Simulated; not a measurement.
**The vacancy V_Rb in Rb2SiF6 (Fm-3m) at charge 0**

Wanted: the geometry of V_Rb at charge 0 in Rb2SiF6 (Fm-3m), and the states that it brings. We take a cell of 36 host atoms with 1 Rb taken out.

Main program and level: unnamed code; plane-wave PAW DFT, PBEsol; relaxation and single points of a defect supercell.

## 1. Starting point

The cell holds 35 atoms: 7 Rb, 4 Si and 24 F. Its edges and angles: a = 8.419 Å, b = 8.419 Å, c = 8.419 Å, α = 90.0°, β = 90.0°, γ = 90.0°. It derives from Rb2SiF6 (space group Fm-3m). Nearest the centre at fractional (0.750, 0.250, 0.250): F31 at 3.00 Å, F30 at 3.00 Å, F35 at 3.00 Å, F34 at 3.00 Å, F24 at 3.00 Å, F19 at 3.00 Å, F14 at 3.00 Å, F16 at 3.00 Å.

The host's dielectric constants go in as inputs: 1.95 for the electrons alone, 5.55 with the ions, computed on the host (DFPT, PBEsol).

The cell's shortest repeat is 8.4 Å.

The run is spin-polarised, with the moment locked to 1 μB.

## 2. Relaxation, PBEsol

Random displacements of about 0.05 Å break the site symmetry at the start, so that the relaxation can reach a distorted minimum if there is one. Forces are taken at the zone centre alone. The electron count is odd, so at least one spin is unpaired; this run locks the moment at 1 μB.

The input, q0_M1.relax/input.yaml:

```yaml
crystal:
  lattice:
    - [8.41925555, 0.0, 0.0]
    - [0.0, 8.41925555, 0.0]
    - [0.0, 0.0, 8.41925555]
  atoms:
    - { symbol: Rb, position: [0.25, 0.25, 0.75] }
    - { symbol: Rb, position: [0.25, 0.75, 0.25] }
    - { symbol: Rb, position: [0.75, 0.75, 0.75] }
    - { symbol: Rb, position: [0.25, 0.25, 0.25] }
    - { symbol: Rb, position: [0.25, 0.75, 0.75] }
    - { symbol: Rb, position: [0.75, 0.25, 0.75] }
    - { symbol: Rb, position: [0.75, 0.75, 0.25] }
    - { symbol: Si, position: [0.0, 0.0, 0.0] }
    - { symbol: Si, position: [0.0, 0.5, 0.5] }
    - { symbol: Si, position: [0.5, 0.0, 0.5] }
    - { symbol: Si, position: [0.5, 0.5, 0.0] }
    - { symbol: F, position: [0.0, 0.29734427, 0.5] }
    - { symbol: F, position: [0.0, 0.79734427, 0.0] }
    - { symbol: F, position: [0.5, 0.29734427, 0.0] }
    - { symbol: F, position: [0.5, 0.79734427, 0.5] }
    - { symbol: F, position: [0.0, 0.0, 0.20265573] }
    - { symbol: F, position: [0.0, 0.5, 0.70265573] }
    - { symbol: F, position: [0.5, 0.0, 0.70265573] }
    - { symbol: F, position: [0.5, 0.5, 0.20265573] }
    - { symbol: F, position: [0.0, 0.0, 0.79734427] }
    - { symbol: F, position: [0.0, 0.5, 0.29734427] }
    - { symbol: F, position: [0.5, 0.0, 0.29734427] }
    - { symbol: F, position: [0.5, 0.5, 0.79734427] }
    - { symbol: F, position: [0.0, 0.20265573, 0.0] }
    - { symbol: F, position: [0.0, 0.70265573, 0.5] }
    - { symbol: F, position: [0.5, 0.20265573, 0.5] }
    - { symbol: F, position: [0.5, 0.70265573, 0.0] }
    - { symbol: F, position: [0.29734427, 0.0, 0.5] }
    - { symbol: F, position: [0.29734427, 0.5, 0.0] }
    - { symbol: F, position: [0.79734427, 0.0, 0.0] }
    - { symbol: F, position: [0.79734427, 0.5, 0.5] }
    - { symbol: F, position: [0.20265573, 0.0, 0.0] }
    - { symbol: F, position: [0.20265573, 0.5, 0.5] }
    - { symbol: F, position: [0.70265573, 0.0, 0.5] }
    - { symbol: F, position: [0.70265573, 0.5, 0.0] }
  host:
    repeats: [1, 1, 1]
    atoms:
      - { symbol: Rb, position: [0.25, 0.25, 0.75] }
      - { symbol: Rb, position: [0.25, 0.75, 0.25] }
      # ... 34 more atoms of the perfect host
basis:
  ecutwfc: 420
  xc_grid: 2
hamiltonian:
  xc: pbesol
  pseudopotentials: { kind: paw, paw: { folder: soft_1 }, xc_functional: pbe }
kpoints:
  mp_grid: { grid: [1, 1, 1] }
magnetization:
  spin_polarized: true
  initial_magnetization: 1
  spin_locking: { lock_magnetization: hard }
scf:
  occupations: { method: fixed }
  max_iter: 60
output:
  forces: true
  charged_corrections:
    epsilon: 1.95
    static_epsilon: 5.55
    defect_position: [0.75, 0.25, 0.25]
relax:
  f_tol: 0.02
  max_steps: 80
  random_displacement: { amplitude: 0.05, seed: 6718 }
checkpoint:
  write: "../q0_M1.relax.run"
  compress: false
  write_wavefunctions: true
  write_every: 100000
```

Run with:

```bash
$ dft run input.yaml --threads 4 --pin off --max-ram 15073MiB --backend cpu --events-out ev --progress --plain --runs-dir out
```

Numbers of over 12 decimals in the logs are rounded to 6 here.

Log:

```text
[... repeated set-up lines and file paths are left out, and long positions are rounded to six places ...]
Engine: dft, aarch64-unknown-linux-gnu
Pseudopotentials: kind: paw
Pseudopotential: Rb, paw, valence charge 9, recommended cutoff 420 eV (normal), soft_1/Rb.paw
Pseudopotential: Si, paw, valence charge 4, recommended cutoff 420 eV (normal), soft_1/Si.paw
Pseudopotential: F, paw, valence charge 7, recommended cutoff 420 eV (normal), soft_1/F.paw
Functional definition: PBEsol
  exchange = pbesol_x
  correlation = pbesol_c
Crystal: 35 atoms, lattice volume = 596.789 Å³
Basis set: ecut = 420 eV, 11633 PW (Γ), exchange–correlation on 120×120×120 points (8 copies of the dense FFT grid, shifted against one another)
Bands: 159, of which v1, the nominal top of the filled ones, is band 124 counted from 1 (123 counted from 0)
Symmetry: 1 space group operations
k-points: 1
Non-local potential: Rb, projectors of the file, l = 0: 3, l = 1: 2, l = 2: 2
Non-local potential: Si, projectors of the file, l = 0: 2, l = 1: 2, l = 2: 1
Non-local potential: F, projectors of the file, l = 0: 2, l = 1: 2, l = 2: 1
PAW form: soft (Blöchl's): semilocal exchange-correlation on the pseudo side does not see the compensation charge
PAW frozen core: Rb, regenerated for the run's functional, and the local potential with it (the file was generated under x = pbe(κ = 0.804, μ = 0.219515), c = pbe(β = 0.066725))
PAW frozen core: Si, regenerated for the run's functional, and the local potential with it (the file was generated under x = pbe(κ = 0.804, μ = 0.219515), c = pbe(β = 0.066725))
PAW frozen core: F, regenerated for the run's functional, and the local potential with it (the file was generated under x = pbe(κ = 0.804, μ = 0.219515), c = pbe(β = 0.066725))
PAW one-centre angular grid: Rb, 110 points (default); XC on 64 Gauss nodes
PAW one-centre angular grid: Si, 110 points (default); XC on 64 Gauss nodes
PAW one-centre angular grid: F, 110 points (default); XC on 64 Gauss nodes
Initial density: superposition of atomic densities (chi_scale 0.1, normalization cell, long waves kept (reshape's long-wave potential 0.38 eV rms))
Starting moments: Σ|m| = 1 μB on 35 of 35 sites
Initial wavefunctions: pseudopotential atomic-orbital guess
Functional: x = pbesol(κ = 0.804, μ = 0.123457), c = pbesol(β = 0.046)
SCF iter   1: F=—  HF=-44276.420736 eV  |F-HF|=—  |Δ(HF+E_count)|=         —  Δρ=4.40e-2 (↑3.74e-2 ↓4.40e-2)  dr2=5.12e1  dr2_m=5.39e-1  M=1.000 μB ∫|m|=1.059 μB  β_m=0.30  ethr=3.10e-3  ⟨swp⟩=6.0  Hψ=1430  notcnv=0  defer=58
preconditioner: auto → Resta (q_TF=auto, 2.355 Å⁻¹)  ε∞=3.1  [insulator: Δε(μ)=0.080 eV  Ē_g=16.184 eV  n_scr=122 (ndim 8)  ℏωp=23.2 eV  f_vac=0.119  ε∞_Penn≈3.1]
spin=Collinear: Resta preconditioning applied to the charge; magnetization (m = ρ↑ − ρ↓) channel mixes plain (no charge-response kernel on spin).
[...]
SCF iter   7: F=—  HF=-44256.305059 eV  |F-HF|=—  |Δ(HF+E_count)|=   2.60e-1  Δρ=2.00e-2 (↑2.72e-3 ↓2.00e-2)  dr2=2.70e0  dr2_m=5.04e-1  M=1.000 μB ∫|m|=1.156 μB  β_m=0.52  ethr=1.88e-3  ⟨swp⟩=2.0  Hψ=264  notcnv=0  defer=67
SCF iter   8: F=—  HF=-44256.183775 eV  |F-HF|=—  |Δ(HF+E_count)|=   1.21e-1  Δρ=1.61e-2 (↑2.71e-3 ↓1.61e-2)  dr2=1.79e0  dr2_m=3.32e-1  M=1.000 μB ∫|m|=1.134 μB  β_m=0.47  ethr=1.09e-3  ⟨swp⟩=2.0  Hψ=349  notcnv=0  defer=67
SCF iter   9: F=—  HF=-44256.224388 eV  |F-HF|=—  |Δ(HF+E_count)|=   4.06e-2  Δρ=1.86e-2 (↑2.83e-3 ↓1.86e-2)  dr2=2.25e0  dr2_m=4.37e-1  M=1.000 μB ∫|m|=1.149 μB  β_m=0.39  ethr=7.25e-4  ⟨swp⟩=2.0  Hψ=370  notcnv=0  defer=67
SCF iter  10: F=—  HF=-44256.227511 eV  |F-HF|=—  |Δ(HF+E_count)|=   3.12e-3  Δρ=1.49e-2 (↑2.42e-3 ↓1.49e-2)  dr2=1.66e0  dr2_m=2.74e-1  M=1.000 μB ∫|m|=1.141 μB  β_m=0.32  ethr=7.25e-4  ⟨swp⟩=2.0  Hψ=263  notcnv=0  defer=67
[...]
SCF iter  51: F=-44255.567246 eV  HF=-44256.101110 eV  |F-HF|=5.34e-1  |Δ(HF+E_count)|=   3.75e-4  Δρ=9.68e-3 (↑1.17e-4 ↓9.68e-3)  dr2=6.17e-1  dr2_m=1.28e-1  M=1.000 μB ∫|m|=1.114 μB  β_m=0.02  ethr=5.40e-5  ⟨swp⟩=1.0  Hψ=260  notcnv=0  defer=65
SCF iter  52: F=-44255.541699 eV  HF=-44256.101227 eV  |F-HF|=5.60e-1  |Δ(HF+E_count)|=   1.17e-4  Δρ=9.81e-3 (↑1.24e-4 ↓9.81e-3)  dr2=6.45e-1  dr2_m=1.32e-1  M=1.000 μB ∫|m|=1.121 μB  β_m=0.01  ethr=5.40e-5  ⟨swp⟩=1.0  Hψ=260  notcnv=0  defer=65
SCF iter  53: F=-44255.537232 eV  HF=-44256.100554 eV  |F-HF|=5.63e-1  |Δ(HF+E_count)|=   6.73e-4  Δρ=9.42e-3 (↑1.23e-4 ↓9.42e-3)  dr2=6.42e-1  dr2_m=1.21e-1  M=1.000 μB ∫|m|=1.116 μB  β_m=0.02  ethr=5.40e-5  ⟨swp⟩=1.0  Hψ=300  notcnv=0  defer=65
SCF iter  54: F=-44255.642956 eV  HF=-44256.100912 eV  |F-HF|=4.58e-1  |Δ(HF+E_count)|=   3.59e-4  Δρ=9.54e-3 (↑1.12e-4 ↓9.54e-3)  dr2=5.40e-1  dr2_m=1.24e-1  M=1.000 μB ∫|m|=1.114 μB  β_m=0.00  ethr=5.40e-5  ⟨swp⟩=1.0  Hψ=260  notcnv=0  defer=65
SCF iter  55: F=-44255.483562 eV  HF=-44256.101189 eV  |F-HF|=6.18e-1  |Δ(HF+E_count)|=   2.77e-4  Δρ=1.01e-2 (↑1.13e-4 ↓1.01e-2)  dr2=7.08e-1  dr2_m=1.39e-1  M=1.000 μB ∫|m|=1.118 μB  β_m=0.01  ethr=5.40e-5  ⟨swp⟩=1.0  Hψ=260  notcnv=0  defer=65
SCF iter  56: F=-44255.488004 eV  HF=-44256.101305 eV  |F-HF|=6.13e-1  |Δ(HF+E_count)|=   1.16e-4  Δρ=1.00e-2 (↑1.11e-4 ↓1.00e-2)  dr2=7.03e-1  dr2_m=1.37e-1  M=1.000 μB ∫|m|=1.118 μB  β_m=0.02  ethr=5.40e-5  ⟨swp⟩=1.0  Hψ=260  notcnv=0  defer=65
SCF iter  57: F=-44255.508104 eV  HF=-44256.101047 eV  |F-HF|=5.93e-1  |Δ(HF+E_count)|=   2.57e-4  Δρ=9.88e-3 (↑1.06e-4 ↓9.88e-3)  dr2=6.80e-1  dr2_m=1.33e-1  M=1.000 μB ∫|m|=1.117 μB  β_m=0.02  ethr=5.40e-5  ⟨swp⟩=1.0  Hψ=260  notcnv=0  defer=65
SCF iter  58: F=—  HF=-44256.102880 eV  |F-HF|=—  |Δ(HF+E_count)|=   1.83e-3  Δρ=1.06e-2 (↑9.21e-5 ↓1.06e-2)  dr2=8.38e-1  dr2_m=1.54e-1  M=1.000 μB ∫|m|=1.124 μB  β_m=0.01  ethr=5.40e-5  ⟨swp⟩=1.0  Hψ=626  notcnv=0
SCF iter  59: F=—  HF=-44256.101763 eV  |F-HF|=—  |Δ(HF+E_count)|=   1.12e-3  Δρ=1.02e-2 (↑9.22e-5 ↓1.02e-2)  dr2=7.73e-1  dr2_m=1.43e-1  M=1.000 μB ∫|m|=1.121 μB  β_m=0.01  ethr=5.40e-5  ⟨swp⟩=1.0  Hψ=586  notcnv=0
SCF iter  60: F=—  HF=-44256.101775 eV  |F-HF|=—  |Δ(HF+E_count)|=   1.18e-5  Δρ=6.90e-3 (↑9.22e-5 ↓6.90e-3)  dr2=3.12e-1  dr2_m=6.48e-2  M=1.000 μB ∫|m|=1.113 μB  β_m=0.01  ethr=5.40e-5  ⟨swp⟩=1.0  Hψ=586  notcnv=0
Error: did not converge after 60 iterations: dr2 = 3.12e-1 (threshold 1.00e-5), under the density mixer `msr1`, which `scf.mixing.algorithm: auto` chose by the deck's other keys (a typed `msr1` with `scf.mixing.negative_modes: turned` turns such directions [...]
```

Run time: 16 s. Hardware: 4 threads of Arm Neoverse V2, shared host; peak memory 0.78 GiB.

The column dr2 measures how far the density is from self-consistency, as an energy; F and HF (Harris–Foulkes) agree once it is small.

Residual by cycle:

cycle, log10 residual and a bar from the least value:
```
        1        1.7 ##############################
        6        0.7 #################
       12        0.2 ###########
       17       -0.1 ########
       22       -0.3 #####
       28       -0.3 #####
       33       -0.8 
       39       -0.4 #####
       44       -0.5 ###
       49       -0.3 #####
       55       -0.1 #######
       60       -0.5 ###
```

No converged result was reached; the numbers in the log don't describe the system.

After 60 cycles the residual stands at 0.31, against 0.75 at cycle 31 and a least value of 0.13. The cap of 60 cycles in the input ended the loop.

The program's message: “Error: did not converge after 60 iterations: dr2 = 3.12e-1 (threshold 1.00e-5), under the density mixer `msr1`, which `scf.mixing.algorithm: auto` chose by the deck's other keys (a typed `msr1` with ` …”

[end of part 1 of 3]

[Logs are printed without paths, hosts, clocks, repeated set-up lines and the standing remarks that a program may print on its own settings, such as how far it seeks lower states.]

[Hosts, paths, dates, database ids (printed as entryN), source tags and the programs' standing remarks are cut or masked in the printed files.]

[A defect's name tells the site on which it was built; relaxed atoms can leave that site.]

[For some hosts the program warned that the k-mesh of the response run may be too coarse for force constants and the static dielectric constant; such warnings are not shown here.]
